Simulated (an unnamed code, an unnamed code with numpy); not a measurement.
# KF (Carobbiite): band edges against volume, part 4 of 4

Wanted: the band edges of KF (Carobbiite) over a range of volumes. The cell was relaxed beforehand at this level; its volume lies 4.4 % over that of the starting entry.

unnamed code; DFT PBE, scalar-relativistic, plane waves, PAW.

So far, gap on the ground-state mesh (eV): step 2 (tighter thresholds) 5.96; step 8 (curvature at the band edges, V/V0 1.03) 5.82; step 11 (effective masses, V/V0 0.97) 6.12; step 14 (curvature at the band edges, V/V0 0.94) 6.28; step 17 (curvature at the band edges, V/V0 0.9) 6.52.

### Step 19. Bands over the whole zone, V/V0 0.85

Contents of input.yaml:

```yaml
crystal:
  lattice:
    - [0.0, 2.5674548142, 2.5674548142]
    - [2.5674548142, 0.0, 2.5674548142]
    - [2.5674548142, 2.5674548142, 0.0]
  atoms:
    - { symbol: K, position: [0.0, 0.0, 0.0] }
    - { symbol: F, position: [0.5, 0.5, 0.5] }
kpoints:
  mp_grid: { grid: [8, 8, 8] }
  band_path:
    path:
      - [[0.0, 0.0, 0.0], [0.5, 0.0, 0.5], [0.625, 0.25, 0.625]]
      - [[0.375, 0.375, 0.75], [0.0, 0.0, 0.0], [0.5, 0.5, 0.5], [0.5, 0.25, 0.75], [0.5, 0.0, 0.5]]
    npoints: 8
hamiltonian:
  xc: pbe
scf:
  occupations: { method: gaussian, width: 0.01 }
  n_extra_bands: 8
output:
  eigenvalues: true
  boltztrap: { nscf_kmesh: [16, 16, 16] }
checkpoint:
  read: start.run
  write: ck
  compress: false
  write_wavefunctions: false
  write_every: 100000
```

Command:

```bash
> dft run input.yaml --threads 4 --pin off --max-ram 8192MiB --backend cpu --events-out ev --progress --plain --runs-dir out
```

Numbers of over 12 decimals in the logs are rounded to 6 here.

The program printed:

```text
[...]
Crystal: 2 atoms, lattice volume = 33.848 Å³
Basis set: ecut = 420 eV, 645 PW (Γ)
Bands: 16, of which v1, the nominal top of the filled ones, is band 8 counted from 1 (7 counted from 0)
Symmetry: 48 space group operations
[...]
k-points: 29 of 512
[...]
--- Band table (eV; the first three rows and the last of 29) ---
  k-point 0: bands = [... 4 lower, -6.6019, 2.3613, 2.3613, 2.3613, 9.2186, 13.3558, 13.3558, 13.3558, ... 4 higher]
  k-point 1: bands = [... 4 lower, -6.6083, 2.1963, 2.2905, 2.2905, 9.6966, 13.1075, 13.5893, 13.5893, ... 4 higher]
  k-point 2: bands = [... 4 lower, -6.6234, 1.8476, 2.1243, 2.1243, 10.8491, 12.8261, 14.1741, 14.1741, ... 4 higher]
  k-point 28: bands = [... 4 lower, -6.7036, 1.8558, 2.2505, 2.2505, 12.4983, 12.4983, 14.2356, 16.5438, ... 4 higher]
[key lines of the parts left out:]
SCF converged after 3 iterations
Free energy (F): -2348.691925 eV
Fermi energy:    5.789920 eV
```

The job ended after 1.1 s (4 threads of Arm Neoverse V1, shared host; peak memory 0.27 GiB; 3.5 s of CPU time).

Electronic bands along the path, in eV, zero at the Fermi level of the run; v1 is the highest filled band, c1 the lowest empty one:

| point | v3 | v2 | v1 | c1 | c2 |
| --- | --- | --- | --- | --- | --- |
| Γ | -3.43 | -3.43 | -3.43 | 3.43 | 7.57 |
| halfway | -4.01 | -3.46 | -3.46 | 5.36 | 5.92 |
| X | -3.55 | -3.45 | -3.45 | 4.86 | 7.56 |
| halfway | -3.56 | -3.55 | -3.51 | 5.12 | 7.80 |
| U | -3.80 | -3.65 | -3.56 | 5.79 | 7.94 |
| jump to K | -3.80 | -3.65 | -3.56 | 5.79 | 7.94 |
| halfway | -4.08 | -3.80 | -3.50 | 5.62 | 6.73 |
| Γ | -3.43 | -3.43 | -3.43 | 3.43 | 7.57 |
| halfway | -3.94 | -3.67 | -3.67 | 5.06 | 7.04 |
| L | -4.36 | -3.89 | -3.89 | 6.15 | 8.11 |
| halfway | -4.09 | -3.76 | -3.71 | 6.45 | 7.24 |
| W | -3.93 | -3.54 | -3.54 | 6.71 | 6.71 |
| halfway | -3.69 | -3.56 | -3.48 | 5.38 | 7.99 |
| X | -3.55 | -3.45 | -3.45 | 4.86 | 7.56 |

The electronic bands as a text plot (rows in eV, shown from -4.4 to 5.9 only):

```
    5.7 |     ++         ++     +            ++
    5.3 |     +++++    ++                                    ++
    4.8 |    +     ++++          ++         +                  ++
    4.4 |                                  +
    4.0 |  ++                      ++    ++
    3.6 |++                          ++++
    3.1 |
    2.7 |
    2.3 |
    1.8 |
    1.4 |
    1.0 |
    0.6 |
    0.1 |
   -0.3 |
   -0.7 |
   -1.1 |
   -1.6 |
   -2.0 |
   -2.4 |
   -2.9 |
   -3.3 |**************         ***********                  ****
   -3.7 | ***     ********************   ************************
   -4.1 |    *****         ******           ***************
         Γ           X  U|K            Γ         L        W     X
```

On this path the gap is direct, 6.86 eV, with the valence top at Γ and the conduction bottom at Γ.

### Step 20. Curvature at the band edges, V/V0 0.85

input.yaml, the sections that differ from step 19:

```yaml
kpoints:
  mp_grid: { grid: [8, 8, 8] }
output:
  eigenvalues: true
  eigenstates:
    kpoints:
      - [0.0, 0.0, 0.0]
      - [0.0, 0.003268985, 0.003268985]
      - [0.003268985, 0.0, 0.003268985]
      - [0.003268985, 0.003268985, 0.0]
      - [0.002311521, 0.002311521, 0.004623043]
      - [-0.002311521, 0.002311521, 0.0]
      - [0.002311521, 0.004623043, 0.002311521]
      - [-0.002311521, 0.0, 0.002311521]
      [... 151 more points cut here ...]
# crystal, hamiltonian, scf, checkpoint: as in step 19
```

The program printed:

```text
[...]
Crystal: 2 atoms, lattice volume = 33.848 Å³
Basis set: ecut = 420 eV, 645 PW (Γ)
Bands: 16, of which v1, the nominal top of the filled ones, is band 8 counted from 1 (7 counted from 0)
Symmetry: 48 space group operations
[...]
k-points: 29 of 512
[...]
--- Band table (eV; the first three rows and the last of 29) ---
  k-point 0: bands = [... 4 lower, -6.6019, 2.3613, 2.3613, 2.3613, 9.2186, 13.3558, 13.3558, 13.3558, ... 4 higher]
  k-point 1: bands = [... 4 lower, -6.6083, 2.1963, 2.2905, 2.2905, 9.6966, 13.1075, 13.5893, 13.5893, ... 4 higher]
  k-point 2: bands = [... 4 lower, -6.6234, 1.8476, 2.1243, 2.1243, 10.8491, 12.8261, 14.1741, 14.1741, ... 4 higher]
  k-point 28: bands = [... 4 lower, -6.7036, 1.8558, 2.2505, 2.2505, 12.4983, 12.4983, 14.2356, 16.5438, ... 4 higher]
[key lines of the parts left out:]
SCF converged after 3 iterations
Free energy (F): -2348.691925 eV
Fermi energy:    5.789920 eV
```

The job ended after 1.1 s (4 threads; peak memory 0.27 GiB).

At V/V0 = 0.85 the gap is 6.86 eV, from Γ to Γ, against 6.52 eV (Γ to Γ) at 0.9.

### Step 21. The series

This step: DFT PBE, scalar-relativistic, plane waves, PAW (unnamed code with numpy post-processing).

Series, by row:

| V/V0 | pressure (GPa) | gap (eV) | VBM | CBM | electron conductivity mass (m_e) | hole conductivity mass (m_e) |
| --- | --- | --- | --- | --- | --- | --- |
| 1.06 | -1.47 | 5.68 | Γ | Γ | 0.558 | 6.75 |
| 1.03 | -0.8 | 5.816 | Γ | Γ | 0.554 | 6.29 |
| 0.97 | 0.95 | 6.117 | Γ | Γ | 0.546 | 5.45 |
| 0.94 | 2.08 | 6.282 | Γ | Γ | 0.542 | 5.06 |
| 0.9 | 3.94 | 6.523 | Γ | Γ | 0.537 | 4.57 |
| 0.85 | 6.98 | 6.857 | Γ | Γ | 0.531 | 3.99 |

Gap against pressure:

| pressure (GPa) | gap (eV) |
| --- | --- |
| -1.47 | 5.68 |
| -0.80 | 5.82 |
| 0.95 | 6.12 |
| 2.08 | 6.28 |
| 3.94 | 6.52 |
| 6.98 | 6.86 |

### Step 22. Summary of results

| Property | Result |
| --- | --- |
| V/V0, first and last | 1.06 and 0.85 |
| pressure (GPa), first and last | -1.47 and 6.98 |
| gap (eV), first and last | 5.680 and 6.857 |
| electron conductivity mass (m_e), first and last | 0.558 and 0.531 |
| hole conductivity mass (m_e), first and last | 6.75 and 3.99 |

In words: A parabola through the 4 points from -1.5 to 2.1 GPa with the conduction minimum at Γ gives a gap of 5.96 eV and a slope of 175 meV/GPa at zero pressure. The gap opens with pressure over the whole range. A real crystal may change phase within this range. Semilocal functionals usually give gaps that are too small, and light masses that are too light along with them. Without spin–orbit coupling the valence top is threefold; the coupling would split off one band and change the heavy-hole masses. Heavy hole masses rest on level differences of a few meV, which the changing plane-wave count disturbs at this cutoff; they can be off by a quarter.

[Launcher and loader lines and one remark on files are left out of these logs.]

[Logs are printed without paths, hosts, clocks, repeated set-up lines and the standing remarks that a program may print on its own settings, such as how far it seeks lower states.]

[Hosts, paths, dates, database ids (printed as entryN), source tags and the programs' standing remarks are cut or masked in the printed files.]
